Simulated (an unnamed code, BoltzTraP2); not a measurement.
## HfO2: deformation potentials from strained cells

What does a small strain do to the gap and valleys of HfO2?

Method: DFT PBEsol, scalar-relativistic, plane waves, PAW, in the unnamed code.

**1. The starting structure**

Symmetry: P2_1/c, No. 14, monoclinic system. Conventional cell: a = 5.118 Å, b = 5.186 Å, c = 5.284 Å, α = 90.00°, β = 99.35°, γ = 90.00°. Hf has 7 O at 2.03 to 2.25 Å nearest. O has 4 Hf at 2.14 to 2.25 Å nearest. Nearest to O lie 3 Hf at 2.03 to 2.12 Å. Farther neighbours and most contacts between anions are not listed.

**2. Run at the given cell**

The cell keeps its given size, so that the results do not carry the functional's error in volume. The ions relax in it.

Input file input.yaml:

```yaml
crystal:
  lattice:
    - [5.118, 0.0, 0.0]
    - [0.0, 5.1857, 0.0]
    - [-0.858663, 0.0, 5.213867]
  atoms:
    - { symbol: Hf, position: [0.2755, 0.0397, 0.208] }
    - { symbol: Hf, position: [0.7245, 0.5397, 0.292] }
    - { symbol: Hf, position: [0.7245, 0.9603, 0.792] }
    - { symbol: Hf, position: [0.2755, 0.4603, 0.708] }
    - { symbol: O, position: [0.4487, 0.7581, 0.4801] }
    - { symbol: O, position: [0.5513, 0.2581, 0.0199] }
    - { symbol: O, position: [0.5513, 0.2419, 0.5199] }
    - { symbol: O, position: [0.4487, 0.7419, 0.9801] }
    - { symbol: O, position: [0.0742, 0.3316, 0.3467] }
    - { symbol: O, position: [0.9258, 0.8316, 0.1533] }
    - { symbol: O, position: [0.9258, 0.6684, 0.6533] }
    - { symbol: O, position: [0.0742, 0.1684, 0.8467] }
kpoints:
  mp_grid: { grid: [6, 6, 6] }
hamiltonian:
  xc: pbesol
scf:
  occupations: { method: gaussian, width: 0.02 }
output:
  forces: true
  stress: true
  eigenvalues: true
  populations: true
  write_density: true
  write_potential: true
  elf: true
  volumetric_format: npy
relax:
  adjacent_minimum: "off"
  f_tol: 0.001
  max_steps: 60
```

On the command line:

```
$ dft run input.yaml --threads 4 --pin off --max-ram 16384MiB --backend cpu --events-out ev --progress --plain --runs-dir out
```

Numbers of over 12 decimals in the logs are rounded to 6 here.

The program printed:

```text
Engine: dft, aarch64-unknown-linux-gnu
Pseudopotentials: kind: paw
Pseudopotential: Hf, paw, valence charge 26, recommended cutoff 420 eV (normal), Hf.paw
Pseudopotential: O, paw, valence charge 6, recommended cutoff 420 eV (normal), O.paw
Functional definition: PBEsol
  exchange = pbesol_x
  correlation = pbesol_c
Crystal: 12 atoms, lattice volume = 138.378 Å³
[...]
- { symbol: O, position: [0.070021, 0.165472, 0.843741] }
--- Löwdin populations: 12 sites ---
  site symbol       q [e]
     0     Hf     24.6193
     1     Hf     24.6193
     2     Hf     24.6193
     3     Hf     24.6193
     4      O      6.6624
     5      O      6.6624
     6      O      6.6624
     7      O      6.6624
     8      O      6.6209
     9      O      6.6209
    10      O      6.6209
    11      O      6.6209
  spilling = 0.002563 (of n_electrons = 152.000000)
[key lines of the parts left out:]
SCF converged after 5 iterations
Free energy (F): -66901.142593 eV
Fermi energy:    15.991533 eV
P = ⅓ Tr σ = -1.9274 GPa (-19.274 kbar)
```

Run time: 2.1 min. Hardware: 4 threads of Arm Neoverse V2, shared host; peak memory 1.1 GiB; 8.1 min of CPU time.

The steps of the relaxation:

| step | energy less that of the first step (eV) | largest force component (eV/Å) |
| --- | --- | --- |
| 1 | 0.0000 | 0.3921 |
| 2 | -0.0123 | 0.2249 |
| 3 | -0.0267 | 0.0625 |
| 4 | -0.0279 | 0.0293 |
| 5 | -0.0285 | 0.0022 |
| 6 | -0.0285 | 0.0003 |

The run keeps the 4 symmetry operations that it works with, so distortions that break them were not tested.

The atoms that moved most (Å):

```
atom      dx      dy      dz  length
 O12  -0.019  -0.015  -0.015   0.029
 O11   0.019  -0.015   0.015   0.029
  O9  -0.019   0.015  -0.015   0.029
 O10   0.019   0.015   0.015   0.029
 Hf4   0.005  -0.016   0.002   0.017
 Hf2  -0.005   0.016  -0.002   0.017
 Hf3  -0.005  -0.016  -0.002   0.017
 Hf1   0.005   0.016   0.002   0.017
```

This step gave:

```yaml
free_energy: -66901.1426 eV
pressure: -1.927 GPa
energy_per_atom: -5575.0952 eV
volume_per_atom: 11.53 Å³/atom
vbm_k: 0, 0, 0
cbm_k: -0.5, 0, 0
gap_on_the_ground_state_mesh: 3.976 eV
direct_gap_on_the_ground_state_mesh: 4.071 eV
```

The relaxation ends 2.4 meV an atom lower, with a largest force component of 3.2e-4 eV/Å.

**3. Curvature at the band edges**

Central differences along 13 directions give the curvature at each extremum. Two step lengths are used, which the caption names.

Input file input.yaml:

```yaml
crystal:
  lattice:
    - [5.118, 0.0, 0.0]
    - [0.0, 5.1857, 0.0]
    - [-0.858663, 0.0, 5.213867]
  atoms:
    - { symbol: Hf, position: [0.2765306997, 0.0427986098, 0.2083128589] }
    - { symbol: Hf, position: [0.7234693003, 0.5427986098, 0.2916871411] }
    - { symbol: Hf, position: [0.7234693003, 0.9572013902, 0.7916871411] }
    - { symbol: Hf, position: [0.2765306997, 0.4572013902, 0.7083128589] }
    - { symbol: O, position: [0.4484881682, 0.7579465589, 0.4789457083] }
    - { symbol: O, position: [0.5515118318, 0.2579465589, 0.0210542917] }
    - { symbol: O, position: [0.5515118318, 0.2420534411, 0.5210542917] }
    - { symbol: O, position: [0.4484881682, 0.7420534411, 0.9789457083] }
    - { symbol: O, position: [0.0700213177, 0.3345281569, 0.3437405254] }
    - { symbol: O, position: [0.9299786823, 0.8345281569, 0.1562594746] }
    - { symbol: O, position: [0.9299786823, 0.6654718431, 0.6562594746] }
    - { symbol: O, position: [0.0700213177, 0.1654718431, 0.8437405254] }
kpoints:
  mp_grid: { grid: [6, 6, 6] }
hamiltonian:
  xc: pbesol
scf:
  occupations: { method: gaussian, width: 0.01 }
  n_extra_bands: 18
output:
  eigenvalues: true
  eigenstates:
    kpoints:
      - [-0.5, 0.0, 0.0]
      - [-0.49348356, 0.0, -0.001093284]
      - [-0.5, 0.006602638, 0.0]
      - [-0.5, 0.0, 0.006638502]
      - [-0.495392181, 0.00466877, -0.000773068]
      - [-0.495392181, -0.00466877, -0.000773068]
      - [-0.495392181, 0.0, 0.003921061]
      - [-0.495392181, 0.0, -0.005467198]
      [... 151 more points cut here ...]
checkpoint:
  read: start.run
  write: ck
  compress: false
  write_wavefunctions: false
  write_every: 100000
```

The program printed:

```text
Warning: checkpoint.read: basis.xc_grid differs: saved 2, current 1 (points along each axis for each point of the dense box; where the key is left out runs that use forces, runs that use the stress, dielectric runs by a finite field, finite-displacement phonons, runs of phonons.displacement_patterns under a GGA or a meta-GGA, phonons by method: dfpt, dielectric runs by the response, runs on support functions, runs on [...]
[...]
--- Band table (eV; the first three rows and the last of 80) ---
  k-point 0: bands = [... 72 lower, 13.4602, 13.4836, 13.7979, 14.0037, 18.4322, 19.0207, 19.1369, 19.4757, ... 14 higher]
  k-point 1: bands = [... 72 lower, 13.2603, 13.4481, 13.6952, 13.9113, 18.4816, 18.9579, 19.0189, 19.5778, ... 14 higher]
  k-point 2: bands = [... 72 lower, 13.2304, 13.3943, 13.4726, 13.6672, 18.5773, 18.8000, 19.0631, 19.3588, ... 14 higher]
  k-point 79: bands = [... 72 lower, 12.9245, 12.9245, 13.2609, 13.2609, 18.4923, 18.4923, 19.1961, 19.1961, ... 14 higher]
[key lines of the parts left out:]
SCF converged after 3 iterations
Free energy (F): -66901.142649 eV
Fermi energy:    15.991542 eV
```

Wall time 41 s (4 threads); peak memory 1.2 GiB; 2.7 min of CPU time.

Numbers from this step:

* gap: 3.976 eV
* least direct gap at the extrema: 4.071 eV

Principal masses from central differences at 0.008 and 0.03 1/Å; none where several bands meet, where no mass tensor could be fitted or where the gap at the point is too small for a parabola. Band extrema:

| band | point | k1 | k2 | k3 | valleys in the zone | degeneracy | E - E_VBM (eV) | direct gap there (eV) | m1 (m_e) | m2 (m_e) | m3 (m_e) | DOS mass of one valley (m_e) | conductivity mass (m_e) | non-parabolicity (1/eV) |
| --- | --- | --- | --- | --- | --- | --- | --- | --- | --- | --- | --- | --- | --- | --- |
| conduction | Y | -0.5 | 0 | 0 | 1 | 1 | 3.976 | 4.071 | 0.974 | 1.02 | 3.75 | 1.55 | 1.32 | - |
| conduction | Γ | 0 | 0 | 0 | 1 | 1 | 4.428 | 4.428 | 0.601 | 0.913 | 2.72 | 1.14 | 0.959 | - |
| valence | Γ | 0 | 0 | 0 | 1 | 1 | 0 | 4.428 | 1.87 | 2.07 | 6.93 | 3 | 2.58 | - |

The refined gap is 3.976 eV, within a few meV of the value on the ground-state mesh. Spin–orbit coupling is left out, and with these heavy atoms it can move the edges and change the masses.

**4. Strained cell: uniform, +0.5 %**

Uniform scaling of the cell gives the volume potentials and the stiffness against it.

The cell differs from the one that the last finished run ended in (a 5.118 → 5.144 Å, b 5.186 → 5.212 Å, c 5.284 → 5.311 Å).

Input file input.yaml:

```yaml
crystal:
  lattice:
    - [5.14359, 0.0, 0.0]
    - [0.0, 5.2116285, 0.0]
    - [-0.862956315, 0.0, 5.239936335]
  atoms:
    - { symbol: Hf, position: [0.2765306997, 0.0427986098, 0.2083128589] }
    - { symbol: Hf, position: [0.7234693003, 0.5427986098, 0.2916871411] }
    - { symbol: Hf, position: [0.7234693003, 0.9572013902, 0.7916871411] }
    - { symbol: Hf, position: [0.2765306997, 0.4572013902, 0.7083128589] }
    - { symbol: O, position: [0.4484881682, 0.7579465589, 0.4789457083] }
    - { symbol: O, position: [0.5515118318, 0.2579465589, 0.0210542917] }
    - { symbol: O, position: [0.5515118318, 0.2420534411, 0.5210542917] }
    - { symbol: O, position: [0.4484881682, 0.7420534411, 0.9789457083] }
    - { symbol: O, position: [0.0700213177, 0.3345281569, 0.3437405254] }
    - { symbol: O, position: [0.9299786823, 0.8345281569, 0.1562594746] }
    - { symbol: O, position: [0.9299786823, 0.6654718431, 0.6562594746] }
    - { symbol: O, position: [0.0700213177, 0.1654718431, 0.8437405254] }
kpoints:
  mp_grid: { grid: [4, 4, 4] }
hamiltonian:
  xc: pbesol
scf:
  occupations: { method: gaussian, width: 0.01 }
  n_extra_bands: 11
output:
  forces: true
  stress: true
  eigenvalues: true
  eigenstates: { kpoints: [[0.5, 0.0, 0.0], [0.0, 0.0, 0.0], [0.0, 0.0, 0.0]] }
  write_potential: true
  volumetric_format: npy
relax:
  adjacent_minimum: "off"
  f_tol: 0.002
  max_steps: 30
```

The program printed:

```text
[...]
- { symbol: O, position: [0.450171, 0.757688, 0.477229] }
    - { symbol: O, position: [0.549829, 0.257688, 0.022771] }
    - { symbol: O, position: [0.549829, 0.242312, 0.522771] }
    - { symbol: O, position: [0.450171, 0.742312, 0.977229] }
    - { symbol: O, position: [0.068172, 0.331047, 0.347130] }
    - { symbol: O, position: [0.931828, 0.831047, 0.152870] }
    - { symbol: O, position: [0.931828, 0.668953, 0.652870] }
    - { symbol: O, position: [0.068172, 0.168953, 0.847130] }
[key lines of the parts left out:]
SCF converged after 2 iterations
Free energy (F): -66901.097797 eV
Fermi energy:    15.711425 eV
P = ⅓ Tr σ = -4.9175 GPa (-49.175 kbar)
```

Elapsed: 42 s, on 4 threads; peak memory 0.73 GiB; 2.7 min of CPU time.

Step by step:

| step | energy less that of the first step (eV) | largest force component (eV/Å) |
| --- | --- | --- |
| 1 | 0.0000 | 0.0816 |
| 2 | -0.0014 | 0.0401 |
| 3 | -0.0022 | 0.0280 |
| 4 | -0.0033 | 0.0099 |
| 5 | -0.0034 | 0.0012 |
| 6 | -0.0034 | 0.0012 |

The run keeps the 4 symmetry operations that it works with, so distortions that break them were not tested.

The atoms that moved most (Å):

```csv
atom,dx,dy,dz,length
O11,0.012,0.018,-0.018,0.028
O10,0.012,-0.018,-0.018,0.028
O9,-0.012,-0.018,0.018,0.028
O12,-0.012,0.018,0.018,0.028
O6,-0.010,-0.001,0.009,0.014
O7,-0.010,0.001,0.009,0.014
O5,0.010,-0.001,-0.009,0.014
O8,0.010,0.001,-0.009,0.014
```

The relaxed structure:

```
Hf O
1.0
     5.14359    0.00000    0.00000
     0.00000    5.21163    0.00000
    -0.86296    0.00000    5.23994
Hf O
4 8
Cartesian
  1.2392 0.2259 1.0925
  3.4729 2.8317 1.5275
  3.0414 4.9857 4.1475
  0.8078 2.3799 3.7124
  1.9037 3.9488 2.5007
  2.8084 1.3430 0.1193
  2.3770 1.2628 2.7393
  1.4722 3.8687 5.1206
  0.0511 1.7253 1.8189
  4.6610 4.3311 0.8010
  4.2295 3.4863 3.4210
  -0.3804 0.8805 4.4389
```

A gap read on the k-mesh alone can miss the band edges.

From the run's Fermi level; bands 1 to 76 are filled. Levels at the listed points:

```
 k1  k2  k3  band 74 (eV)  band 75 (eV)  band 76 (eV)  band 77 (eV)  band 78 (eV)  band 79 (eV)
0.5   0   0        -2.549        -2.454         -2.08         1.988         2.993         3.078
  0   0   0        -2.496        -2.193        -1.988         2.437         2.951         3.091
  0   0   0        -2.496        -2.193        -1.988         2.437         2.951         3.091
```

The pressure is -4.92 GPa.

**5. Strained cell: uniform, -0.5 %**

The opposite sign, so that central differences cancel the even orders.

The cell differs from the one that the last finished run ended in (a 5.144 → 5.092 Å, b 5.212 → 5.160 Å, c 5.311 → 5.258 Å).

input.yaml, as its differences from that of step 4:

```diff
@@ -2,5 +2,5 @@
   lattice:
-    - [5.14359, 0.0, 0.0]
-    - [0.0, 5.2116285, 0.0]
-    - [-0.862956315, 0.0, 5.239936335]
+    - [5.09241, 0.0, 0.0]
+    - [0.0, 5.1597715, 0.0]
+    - [-0.854369685, 0.0, 5.187797665]
   atoms:
```

The program printed:

```text
[...]
Crystal: 12 atoms, lattice volume = 136.313 Å³
Basis set: ecut = 420 eV, 2677 PW (Γ), exchange–correlation on 72×72×72 points (8 copies of the dense FFT grid, shifted against one another)
Bands: 87, of which v1, the nominal top of the filled ones, is band 76 counted from 1 (75 counted from 0)
Symmetry: 4 space group operations
[...]
- { symbol: O, position: [0.446851, 0.758368, 0.480540] }
    - { symbol: O, position: [0.553149, 0.258368, 0.019460] }
    - { symbol: O, position: [0.553149, 0.241632, 0.519460] }
    - { symbol: O, position: [0.446851, 0.741632, 0.980540] }
    - { symbol: O, position: [0.072455, 0.339197, 0.339483] }
    - { symbol: O, position: [0.927545, 0.839197, 0.160517] }
    - { symbol: O, position: [0.927545, 0.660803, 0.660517] }
    - { symbol: O, position: [0.072455, 0.160803, 0.839483] }
[key lines of the parts left out:]
SCF converged after 5 iterations
Free energy (F): -66901.147434 eV
Fermi energy:    16.273122 eV
P = ⅓ Tr σ = 1.1828 GPa (11.828 kbar)
```

Run time: 44 s. Hardware: 4 threads; peak memory 0.73 GiB.

Step by step:

```
step  energy less that of the first step (eV)  largest force component (eV/Å)
   1                                   0.0000                          0.0854
   2                                  -0.0016                          0.0368
   3                                  -0.0024                          0.0261
   4                                  -0.0038                          0.0112
   5                                  -0.0039                          0.0026
   6                                  -0.0039                          0.0003
```

Forces are held to the 4 operations that the run works with; a distortion that breaks them can't arise in this run.

The atoms that moved most (Å):

```
atom      dx      dy      dz  length
 O12   0.016  -0.024  -0.022   0.036
  O9   0.016   0.024  -0.022   0.036
 O11  -0.016  -0.024   0.022   0.036
 O10  -0.016   0.024   0.022   0.036
  O8  -0.010  -0.002   0.008   0.013
  O5  -0.010   0.002   0.008   0.013
  O7   0.010  -0.002  -0.008   0.013
  O6   0.010   0.002  -0.008   0.013
```

Final coordinates:

```xyz
12
Lattice="5.0924 0.0000 0.0000 0.0000 5.1598 0.0000 -0.8544 0.0000 5.1878" Properties=species:S:1:pos:R:3 pbc="T T T"
Hf    1.2334    0.2188    1.0800
Hf    3.4319    2.7986    1.5139
Hf    3.0047    4.9410    4.1078
Hf    0.8062    2.3611    3.6739
O     1.8650    3.9130    2.4929
O     2.8002    1.3331    0.1010
O     2.3731    1.2468    2.6949
O     1.4378    3.8267    5.0868
O     0.0789    1.7502    1.7612
O     4.5863    4.3301    0.8327
O     4.1591    3.4096    3.4266
O    -0.3483    0.8297    4.3551
```

From the run's Fermi level; bands 1 to 76 are filled. Levels at the listed points:

| k1 | k2 | k3 | band 74 (eV) | band 75 (eV) | band 76 (eV) | band 77 (eV) | band 78 (eV) | band 79 (eV) |
| --- | --- | --- | --- | --- | --- | --- | --- | --- |
| 0.5 | 0 | 0 | -2.617 | -2.4 | -2.09 | 1.994 | 3.108 | 3.248 |
| 0 | 0 | 0 | -2.457 | -2.191 | -1.994 | 2.443 | 3.119 | 3.21 |
| 0 | 0 | 0 | -2.457 | -2.191 | -1.994 | 2.443 | 3.119 | 3.21 |

The pressure is 1.18 GPa.

**6. Strained cell: along x, +0.5 %**

A stretch along x gives the potentials and stresses for that axis.

The cell differs from the one that the last finished run ended in (a 5.092 → 5.144 Å, b 5.160 → 5.186 Å, c 5.258 → 5.285 Å).

input.yaml, as its differences from that of step 5:

```diff
@@ -2,5 +2,5 @@
   lattice:
-    - [5.09241, 0.0, 0.0]
-    - [0.0, 5.1597715, 0.0]
-    - [-0.854369685, 0.0, 5.187797665]
+    - [5.14359, 0.0, 0.0]
+    - [0.0, 5.1857, 0.0]
+    - [-0.862956315, 0.0, 5.213867]
   atoms:
```

The program printed:

```text
[...]
Crystal: 12 atoms, lattice volume = 139.070 Å³
Basis set: ecut = 420 eV, 2719 PW (Γ), exchange–correlation on 72×72×72 points (8 copies of the dense FFT grid, shifted against one another)
Bands: 87, of which v1, the nominal top of the filled ones, is band 76 counted from 1 (75 counted from 0)
Symmetry: 4 space group operations
[...]
- { symbol: O, position: [0.449559, 0.757609, 0.478604] }
    - { symbol: O, position: [0.550441, 0.257609, 0.021396] }
    - { symbol: O, position: [0.550441, 0.242391, 0.521396] }
    - { symbol: O, position: [0.449559, 0.742391, 0.978604] }
    - { symbol: O, position: [0.069158, 0.333043, 0.344884] }
    - { symbol: O, position: [0.930842, 0.833043, 0.155116] }
    - { symbol: O, position: [0.930842, 0.666957, 0.655116] }
    - { symbol: O, position: [0.069158, 0.166957, 0.844884] }
[key lines of the parts left out:]
SCF converged after 4 iterations
Free energy (F): -66901.129663 eV
Fermi energy:    15.910931 eV
P = ⅓ Tr σ = -2.9016 GPa (-29.016 kbar)
```

It took 45 s on 4 threads; peak memory 0.72 GiB.

The steps of the relaxation:

```csv
step,energy less that of the first step (eV),largest force component (eV/Å)
1,0.0000,0.0653
2,-0.0005,0.0421
3,-0.0008,0.0119
4,-0.0009,0.0111
5,-0.0010,0.0023
6,-0.0010,0.0004
```

The run keeps the 4 symmetry operations that it works with, so distortions that break them were not tested.

The atoms that moved most (Å):

```
atom      dx      dy      dz  length
 O11   0.005   0.008  -0.006   0.011
 O10   0.005  -0.008  -0.006   0.011
 O12  -0.005   0.008   0.006   0.011
  O9  -0.005  -0.008   0.006   0.011
  O6  -0.006  -0.002   0.002   0.006
  O7  -0.006   0.002   0.002   0.006
  O5   0.006  -0.002  -0.002   0.006
  O8   0.006   0.002  -0.002   0.006
```

Final coordinates:

```
Hf O
1.0
     5.14359    0.00000    0.00000
     0.00000    5.18570    0.00000
    -0.86296    0.00000    5.21387
Hf O
4 8
Cartesian
  1.2405 0.2216 1.0853
  3.4716 2.8144 1.5217
  3.0402 4.9641 4.1286
  0.8090 2.3713 3.6922
  1.8993 3.9287 2.4954
  2.8128 1.3359 0.1116
  2.3813 1.2570 2.7185
  1.4679 3.8498 5.1023
  0.0581 1.7271 1.7982
  4.6540 4.3199 0.8088
  4.2225 3.4586 3.4157
  -0.3734 0.8658 4.4051
```

From the run's Fermi level; bands 1 to 76 are filled. Levels at the listed points:

| k1 | k2 | k3 | band 74 (eV) | band 75 (eV) | band 76 (eV) | band 77 (eV) | band 78 (eV) | band 79 (eV) |
| --- | --- | --- | --- | --- | --- | --- | --- | --- |
| 0.5 | 0 | 0 | -2.566 | -2.444 | -2.076 | 1.986 | 3.029 | 3.113 |
| 0 | 0 | 0 | -2.519 | -2.221 | -1.986 | 2.439 | 2.969 | 3.094 |
| 0 | 0 | 0 | -2.519 | -2.221 | -1.986 | 2.439 | 2.969 | 3.094 |

First to last step the energy falls by 0.001 eV; the largest move, 0.011 Å, is that of O11 and 3 other atoms alike.

(Continued in part 2 of 2.)

[Launcher and loader lines and one remark on files are left out of these logs.]

[Logs are printed without paths, hosts, clocks, repeated set-up lines and the standing remarks that a program may print on its own settings, such as how far it seeks lower states.]

[Hosts, paths, dates, database ids (printed as entryN), source tags and the programs' standing remarks are cut or masked in the printed files.]
